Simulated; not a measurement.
# AlBO3 (R-3c):V_O-Ga_B, thermodynamic levels from a 80-atom cell

Charge states of V_O-Ga_B in AlBO3 (R-3c), set against the band edges. Model: a cell of 80 host atoms with 1 site emptied and Ga put on another atom's site.

Calculated with an electronic-structure code; place-levels on HSE06 runs: charge-transition levels and formation energies with image-charge correction and potential alignment at the atomic sites.

Report form: the programs' logs are mostly left out.

In doubt: the hybrid run may have settled on a false gap or state (in some of the runs), so the values of those runs are not to be relied on.

### 1. The structure

The cell holds 79 atoms: 16 Al, 15 B, 47 O and 1 Ga. Cell: a = 10.516 Å, b = 10.516 Å, c = 10.516 Å, α = 50.4°, β = 50.4°, γ = 50.4°. It derives from AlBO3 (space group R-3c). Nearest the centre at fractional (0.625, 0.548, 0.202): Ga62 at 0.69 Å, O79 at 1.83 Å, O26 at 1.83 Å, Al42 at 2.32 Å, Al70 at 2.32 Å, O28 at 2.63 Å, O67 at 2.63 Å, O46 at 2.68 Å.

Coordinates:

Known beforehand: the electronic dielectric constant, (3.35, 3.35, 3.06), and the static one, (8.63, 8.63, 8.51), computed on the host (DFPT, PBEsol).

The cell's shortest repeat is 9.0 Å.

### 2. What was run first

A transition level is the Fermi level at which two charge states cost the same, so each charge needs its own total energy, at its own relaxed structure.

Each atom starts 0.05 Å or so off its site in a random direction: a symmetric start keeps its symmetry, and would miss off-centre moves and Jahn–Teller distortions. Forces are taken at one point at (¼, ¼, ¼). The cell holds 1 electron more than the neutral one, with a uniform background that keeps it neutral on the whole. The electron count is odd, so at least one spin is unpaired; this run locks the moment at 1 μB.

One of the inputs; charge, spin and start change from state to state.

Contents of qm1_M1.relax/input.yaml:

```yaml
crystal:
  lattice:
    - [2.23765212, 1.29190906, 4.57913253]
    - [-2.23765212, 1.29190906, 4.57913253]
    - [0.0, -2.58381811, 4.57913253]
  atoms:
    - { symbol: Al, position: [0.0, 0.0, 0.0] }
    - { symbol: Al, position: [0.5, 0.5, 0.5] }
    - { symbol: B, position: [0.25, 0.25, 0.25] }
    - { symbol: B, position: [0.75, 0.75, 0.75] }
    - { symbol: O, position: [0.25, 0.941263, 0.558737] }
    - { symbol: O, position: [0.941263, 0.558737, 0.25] }
    - { symbol: O, position: [0.441263, 0.75, 0.058737] }
    - { symbol: O, position: [0.75, 0.058737, 0.441263] }
    - { symbol: O, position: [0.058737, 0.441263, 0.75] }
    - { symbol: O, position: [0.558737, 0.25, 0.941263] }
  supercell: [2, 2, 2]
  defects: [{ vacancy: 44 }, { substitution: { at: 62, symbol: Ga } }]
total_charge: -1
basis:
  ecutwfc: 420
  xc_grid: 2
hamiltonian:
  xc: pbesol
kpoints:
  mp_grid: { grid: [1, 1, 1], shift: [0.25, 0.25, 0.25] }
magnetization:
  spin_polarized: true
  initial_magnetization: 1
  spin_locking: { lock_magnetization: hard }
scf:
  occupations: { method: fixed }
  max_iter: 60
output:
  forces: true
  charged_corrections:
    epsilon: [3.35, 3.35, 3.06]
    static_epsilon: [8.63, 8.63, 8.51]
    defect_position: [0.625, 0.548024, 0.201976]
relax:
  f_tol: 0.02
  max_steps: 60
  random_displacement: { amplitude: 0.05, seed: 3090 }
checkpoint:
  write: "../qm1_M1.relax.run"
  compress: false
  write_wavefunctions: true
  write_every: 100000
```

Started as:

```console
$ dft run input.yaml --threads 32 --pin off --max-ram 84787MiB --backend cuda --events-out ev --progress --plain --runs-dir out --max-vram 78GiB
```

Exact exchange opens the gap and lessens the self-interaction that spreads bound carriers; this run is a single point that starts from the saved hybrid relaxation.

The run of this state that the levels use, under HSE06:

Contents of qm1_M1.hybq/input.yaml:

```yaml
crystal:
  checkpoint: "../qm1_M1.hrelax.run"
  host: checkpoint
total_charge: -1
basis:
  ecutwfc: 420
  xc_grid: 2
hamiltonian:
  xc: hse06
kpoints:
  mp_grid: { grid: [1, 1, 1], shift: [0.25, 0.25, 0.25] }
magnetization:
  spin_polarized: true
  initial_magnetization: 1
  spin_locking: { lock_magnetization: hard }
scf:
  occupations: { method: fixed }
  max_iter: 60
output:
  forces: true
  charged_corrections:
    epsilon: [3.35, 3.35, 3.06]
    static_epsilon: [8.63, 8.63, 8.51]
    defect_position: [0.625, 0.548024, 0.201976]
  eigenvalues: true
checkpoint:
  read: "../qm1_M1.hrelax.run"
  write: "../qm1_M1.hybq.run"
  compress: false
  write_wavefunctions: false
  write_every: 100000
```

Relaxations under PBEsol at one point at (¼, ¼, ¼); times on 1 × NVIDIA GB200 with 32 threads of Arm Neoverse V2, shared host:

```
charge  moment (μB)  occupations    outcome  steps  largest displacement against the far atoms (Å)   time
    −1            1        fixed  converged      9                                            0.60  8.4 s
     0            0        fixed  converged      8                                            0.45  5.8 s
     0            2        fixed  converged      8                                            0.48  7.7 s
    +1            1        fixed  converged     12                                            0.43   11 s
    +2            0        fixed  converged     10                                            0.86  6.5 s
    +2            2        fixed  converged     10                                            0.50   10 s
    +3            1        fixed  converged     14                                            0.87   14 s
```

Relaxations under HSE06 at the zone centre alone; times on 1 × NVIDIA GB200 with 32 threads of Arm Neoverse V2, shared host:

```
charge  moment (μB)  occupations    outcome  steps  largest displacement against the far atoms (Å)  time
    −1            1        fixed  converged      5                                            0.60  19 s
     0            0        fixed  converged      4                                            0.43  11 s
     0            2        fixed  converged      4                                            0.47  18 s
    +1            1        fixed  converged      5                                            0.46  25 s
    +2            0        fixed  converged      6                                            0.88  18 s
    +2            2        fixed  converged      8                                            0.61  40 s
    +3            1        fixed  converged      7                                            0.94  31 s
```

Single points under HSE06 at one point at (¼, ¼, ¼); times on 1 × NVIDIA GB200 with 32 threads of Arm Neoverse V2, shared host:

```
charge  moment (μB)  occupations    outcome   time
    −1            1        fixed  converged   10 s
     0            0        fixed  converged  7.8 s
     0            2        fixed  converged   15 s
    +1            1        fixed  converged   15 s
    +2            0        fixed  converged  5.9 s
    +2            2        fixed  converged   13 s
    +3            1        fixed  converged   12 s
```

Distances (Å) from the ideal centre to the nearest atoms after relaxation with HSE06:

```
charge  moment (μB)       1.      2.      3.       4.       5.       6.
    −1            1  Ga 0.10  O 1.96  O 1.97  Al 2.39  Al 2.40   O 2.62
     0            0  Ga 0.26  O 2.01  O 2.01  Al 2.44  Al 2.44   O 2.57
     0            2  Ga 0.22  O 1.98  O 1.99  Al 2.49  Al 2.49   O 2.52
    +1            1  Ga 0.61  O 2.03  O 2.05   O 2.45   O 2.52  Al 2.54
    +2            0  Ga 1.21  O 2.02  O 2.08   O 2.37   O 2.51   O 2.57
    +2            2  Ga 0.67  O 2.01  O 2.03   O 2.46  Al 2.55   O 2.56
    +3            1  Ga 1.24  O 1.99  O 2.05   O 2.43   O 2.51   O 2.53
```

### 3. place-levels, HSE06, the zone centre alone

qm1_M1.hyb/input.yaml, as its differences from qm1_M1.hybq/input.yaml of step 2:

```diff
@@ -10,3 +10,3 @@
 kpoints:
-  mp_grid: { grid: [1, 1, 1], shift: [0.25, 0.25, 0.25] }
+  mp_grid: { grid: [1, 1, 1] }
 magnetization:
@@ -25,5 +25,7 @@
   eigenvalues: true
+  eigenstates: { localisation: true }
+  efg: {}
 checkpoint:
   read: "../qm1_M1.hrelax.run"
-  write: "../qm1_M1.hybq.run"
+  write: "../qm1_M1.hyb.run"
   compress: false
```

It took 10 s on 1 × NVIDIA GB200 with 32 threads of Arm Neoverse V2, shared host; peak memory 2.2 GiB.

Contents of levels.hyb.yaml:

```yaml
host:
  run: host.hyb.run
states: [qm1_M1.hyb.run, q0.hyb.run, q0_M2.hyb.run, qp1_M1.hyb.run, qp2.hyb.run, qp2_M2.hyb.run, qp3_M1.hyb.run]
geometry_from:
  qm1_M1.hyb.run: qm1_M1.hrelax.run
  q0.hyb.run: q0.hrelax.run
  q0_M2.hyb.run: q0_M2.hrelax.run
  qp1_M1.hyb.run: qp1_M1.hrelax.run
  qp2.hyb.run: qp2.hrelax.run
  qp2_M2.hyb.run: qp2_M2.hrelax.run
  qp3_M1.hyb.run: qp3_M1.hrelax.run
  host.hyb.run: host.hrelax.run
chemical_potentials:
  O:
    energy: -564.676429
    dataset: "<sha256 of the dataset>"
  B:
    energy: -156.024137
    dataset: "<sha256 of the dataset>"
  Ga:
    energy: -3783.448542
    dataset: "<sha256 of the dataset>"
```

Started as:

```console
$ dft place-levels levels.hyb.yaml -- --threads 32 --pin off --max-ram 84787MiB
```

Run time: 0.43 s. Hardware: 32 threads.

Under HSE06 the gap is 7.95 eV, (+3/+2) -0.47 (outside the gap), (+2/+1) 2.68, (+1/0) 2.42, (0/−1) 6.54 eV; the steps are inverted, so the lowest state changes at (+2/0) 2.55 eV.

### 4. Placing the levels, HSE06, one point at (¼, ¼, ¼)

A charged cell interacts with its images and the background, and its potential has another zero than the host's. place-levels removes the first by a point-charge model, screened by the static dielectric constant since the ions have relaxed around the charge, and the second by comparing potentials at atoms far from the defect.

The host is a run of the defect-free crystal in the same cutoffs, grids and k-points, so that basis and sampling errors cancel in part in the differences. The host is run in a cell of 10 atoms on a matching mesh. Its band edges are searched through the zone by a band path, so the gap is smaller than, or equal to, that on the mesh. Chemical potentials are energies per atom of O (O2 molecule), B (alpha-rhombohedral (B12)) and Ga (alpha-Ga (Cmce)), run with the same functional and cutoff.

Contents of levels.hybq.yaml:

```yaml
host:
  run: host.hybq.run
states: [qm1_M1.hybq.run, q0.hybq.run, q0_M2.hybq.run, qp1_M1.hybq.run, qp2.hybq.run, qp2_M2.hybq.run, qp3_M1.hybq.run]
geometry_from:
  qm1_M1.hybq.run: qm1_M1.hrelax.run
  q0.hybq.run: q0.hrelax.run
  q0_M2.hybq.run: q0_M2.hrelax.run
  qp1_M1.hybq.run: qp1_M1.hrelax.run
  qp2.hybq.run: qp2.hrelax.run
  qp2_M2.hybq.run: qp2_M2.hrelax.run
  qp3_M1.hybq.run: qp3_M1.hrelax.run
  host.hybq.run: host.hrelax.run
chemical_potentials:
  O:
    energy: -564.676429
    dataset: "<sha256 of the dataset>"
  B:
    energy: -156.024137
    dataset: "<sha256 of the dataset>"
  Ga:
    energy: -3783.448542
    dataset: "<sha256 of the dataset>"
```

Started as:

```console
$ dft place-levels levels.hybq.yaml -- --threads 32 --pin off --max-ram 84787MiB
```

Run time: 0.45 s. Hardware: 32 threads.

Under HSE06 the gap is 7.95 eV, (+3/+2) -0.47 (outside the gap), (+2/+1) 2.69, (+1/0) 2.43, (0/−1) 6.55 eV; the steps are inverted, so the lowest state changes at (+2/0) 2.56 eV; the stage before (HSE06, at other k-points) gave a gap of 7.95 eV and levels within 0.01 eV of these.

Levels between the charges placed, in eV above the valence top:

```
       gap (eV)  (+3/+2)  (+2/+1)  (+1/0)  (0/−1)
HSE06      7.95    -0.47     2.69    2.43    6.55
```

Corrections by state:

```
charge  moment (μB)  image terms and alignment (eV)  band filling (eV)                               ε used  over the lowest of its charge, as the program ranks them, band filling apart (eV)
    +3          1.0                           2.299                  -  principal values (8.51, 8.63, 8.63)                                                                              0.000
    +2          0.0                           1.051                  -  principal values (8.51, 8.63, 8.63)                                                                              0.000
    +1          1.0                           0.302                  -  principal values (8.51, 8.63, 8.63)                                                                              0.000
     0          0.0                           0.000                  -                                    -                                                                              0.000
    −1          1.0                           0.198                  -  principal values (8.51, 8.63, 8.63)                                                                              0.000
    +2          2.0                           1.095                  -  principal values (8.51, 8.63, 8.63)                                                                              2.656
     0          2.0                           0.000                  -                                    -                                                                              3.493
```

From the program's caveats on the states, each cut to its opening words:

- charge +3 (1 μB), +2, +1 (1 μB), −1 (1 μB), +2 (2 μB): how wide its charge is, is not read beside other atoms or cores, and a band state would take no correction
- charge +3 (1 μB): the far atoms show a dipole or second moment of the defect's charge, for which the correction takes or leaves out 0.331 eV: further moments aren't read, and [...]
- charge +3 (1 μB): its displacements don't fall off away from the defect: farther atoms stand 0.069 Å off the host's places
- charge +3 (1 μB), +1 (1 μB), −1 (1 μB), +2 (2 μB), 0 (2 μB): flagged: stability check not made
- charge +2: the far atoms show a dipole or second moment of the defect's charge, for which the correction takes or leaves out 0.148 eV: further moments aren't read, and [...]
- charge +2: its displacements don't fall off away from the defect: farther atoms stand 0.063 Å off the host's places
- charge +1 (1 μB): the far atoms show a dipole or second moment of the defect's charge, for which the correction takes or leaves out 0.109 eV: further moments aren't read, and [...]
- charge +1 (1 μB): its displacements don't fall off away from the defect: farther atoms stand 0.043 Å off the host's places
- charge 0: its displacements don't fall off away from the defect: farther atoms stand 0.018 Å off the host's places
- charge −1 (1 μB): its displacements don't fall off away from the defect: farther atoms stand 0.015 Å off the host's places
- charge +2 (2 μB): the far atoms show a dipole or second moment of the defect's charge, for which the correction takes or leaves out 0.251 eV: further moments aren't read, and [...]
- charge +2 (2 μB): its displacements don't fall off away from the defect: farther atoms stand 0.05 Å off the host's places
- charge 0 (2 μB): its displacements don't fall off away from the defect: farther atoms stand 0.027 Å off the host's places
- charge 0 (2 μB): its moments are held at its close (magnetization.spin_locking), by a field of 0.732 eV a Bohr magneton, and its energy and levels are of the state that this [...]

Chemical potentials of the elements' reference phases, run alike. Formation energies (elemental references), with the Fermi level at the valence top and at the conduction bottom (gap 7.95 eV):

```
charge  at valence top (eV)  at conduction bottom (eV)  correction included (eV)
    +3                 2.63                      26.48                      2.30
    +2                 2.16                      18.06                      1.05
    +1                 4.85                      12.80                      0.30
     0                 7.28                       7.28                      0.00
    −1                13.82                       5.87                      0.20
```

```tsv
Fermi level (eV)	lowest formation energy (eV)
0.00	2.16
0.72	3.61
1.44	5.05
2.17	6.49
2.89	7.28
3.61	7.28
4.34	7.28
5.06	7.28
5.78	7.28
6.50	7.28
7.23	6.60
7.95	5.87
```

### 5. Levels against the band edges, PBE0 form with 0.308 exact exchange

PBE0 form with 0.308 exact exchange on the same structure is run to see how far the result rests on the functional.

qm1_M1.hyb2/input.yaml, as its differences from qm1_M1.hyb/input.yaml of step 3:

```diff
@@ -8,3 +8,3 @@
 hamiltonian:
-  xc: hse06
+  xc: { preset: pbe0, exx: 0.308 }
 kpoints:
@@ -25,7 +25,5 @@
   eigenvalues: true
-  eigenstates: { localisation: true }
-  efg: {}
 checkpoint:
   read: "../qm1_M1.hrelax.run"
-  write: "../qm1_M1.hyb.run"
+  write: "../qm1_M1.hyb2.run"
   compress: false
```

Elapsed: 6 s, on 1 × NVIDIA GB200 with 32 threads; peak memory 1.7 GiB; 18 s of CPU time.

Contents of levels.hyb2.yaml:

```yaml
host:
  run: host.hyb2.run
states: [qm1_M1.hyb2.run, q0.hyb2.run, q0_M2.hyb2.run, qp1_M1.hyb2.run, qp2.hyb2.run, qp2_M2.hyb2.run, qp3_M1.hyb2.run]
geometry_from:
  qm1_M1.hyb2.run: qm1_M1.hrelax.run
  q0.hyb2.run: q0.hrelax.run
  q0_M2.hyb2.run: q0_M2.hrelax.run
  qp1_M1.hyb2.run: qp1_M1.hrelax.run
  qp2.hyb2.run: qp2.hrelax.run
  qp2_M2.hyb2.run: qp2_M2.hrelax.run
  qp3_M1.hyb2.run: qp3_M1.hrelax.run
  host.hyb2.run: host.hrelax.run
```

Started as:

```console
$ dft place-levels levels.hyb2.yaml -- --threads 32 --pin off --max-ram 84787MiB
```

It took 0.42 s on 32 threads.

Under PBE0 form with 0.308 exact exchange the gap is 9.38 eV, (+3/+2) 0.24, (+2/+1) 3.48, (+1/0) 3.21, (0/−1) 7.35 eV; the steps are inverted, so the lowest state changes at (+2/0) 3.34 eV; the stage before (HSE06, at other k-points) gave a gap of 7.95 eV and levels within 0.80 eV of these.

### 6. The ladder

Levels between neighbouring charges, in eV above each run's own valence top:

```
                                                                            gap (eV)  (+3/+2)  (+2/+1)  (+1/0)  (0/−1)  GPU time a state at this stage (restarts are quicker than cold starts)
                                                  HSE06, zone centre alone      7.95    -0.47     2.68    2.42    6.54                                                                    10 s
                                                          HSE06, (¼, ¼, ¼)      7.95    -0.47     2.69    2.43    6.55                                                                    11 s
PBE0 form with 0.308 exact exchange on HSE06 structures, zone centre alone      9.38     0.24     3.48    3.21    7.35                                                                   6.5 s
```

### 7. Outcome

| Item | Value |
| --- | --- |
| gap of the host | 7.95 eV (HSE06) |
| level (plus 3/plus 2) | 0.47 eV below the valence top |
| level (plus 2/plus 1) | 2.69 eV above the valence top, not a change between lowest states |
| level (plus 1/0) | 2.43 eV above the valence top, not a change between lowest states |
| level (0/minus 1) | 6.55 eV above the valence top |
| level (plus 2/0) | 2.56 eV above the valence top |
| lowest of the charges placed, just above the valence top (0.02 eV) | +2 |
| lowest of the charges placed, just below the conduction bottom (0.02 eV) | −1 |
| lowest formation energy at mid-gap of the charges run, elemental references | 7.28 eV |

Of the charges placed (−1, 0, +1, +2 and +3), the lowest changes at 2.56 eV (+2/0) and 6.55 eV (0/−1) above the valence top, in a gap of 7.95 eV. (+2/0) passes over charge +1, which lies 0.13 eV above the two there; a lower structure or spin state of it, if missed, would change that. Charges below −1 were not placed, so these runs say nothing of levels that involve them. States placed: +3 at 1 μB; +2 at 0 μB and 2 μB; +1 at 1 μB; 0 at 0 μB and 2 μB; −1 at 1 μB. Other spin states or structures, where not listed, weren't placed. Corrections reach 2.3 eV, so the cell is small for these charges and their levels are rough. Ga is taken at its element; compounds, which aren't counted here, bound the chemical potentials and would shift these formation energies. Limits: one k-point off the zone centre stands for the whole zone; the images are only 9.0 Å apart; where a gas molecule sets a chemical potential or the host's formation energy, its binding is uncorrected.

[Logs are printed without paths, hosts, clocks, repeated set-up lines and the standing remarks that a program may print on its own settings, such as how far it seeks lower states.]

[Hosts, paths, dates, database ids (printed as entryN), source tags and the programs' standing remarks are cut or masked in the printed files.]

[Where a table of states has a column of steps, it counts the stored structures, which are thinned; the runs took as many ionic steps or more.]

[A defect's name tells the site on which it was built; relaxed atoms can leave that site.]

[For some hosts the program warned that the k-mesh of the response run may be too coarse for force constants and the static dielectric constant; such warnings are not shown here.]
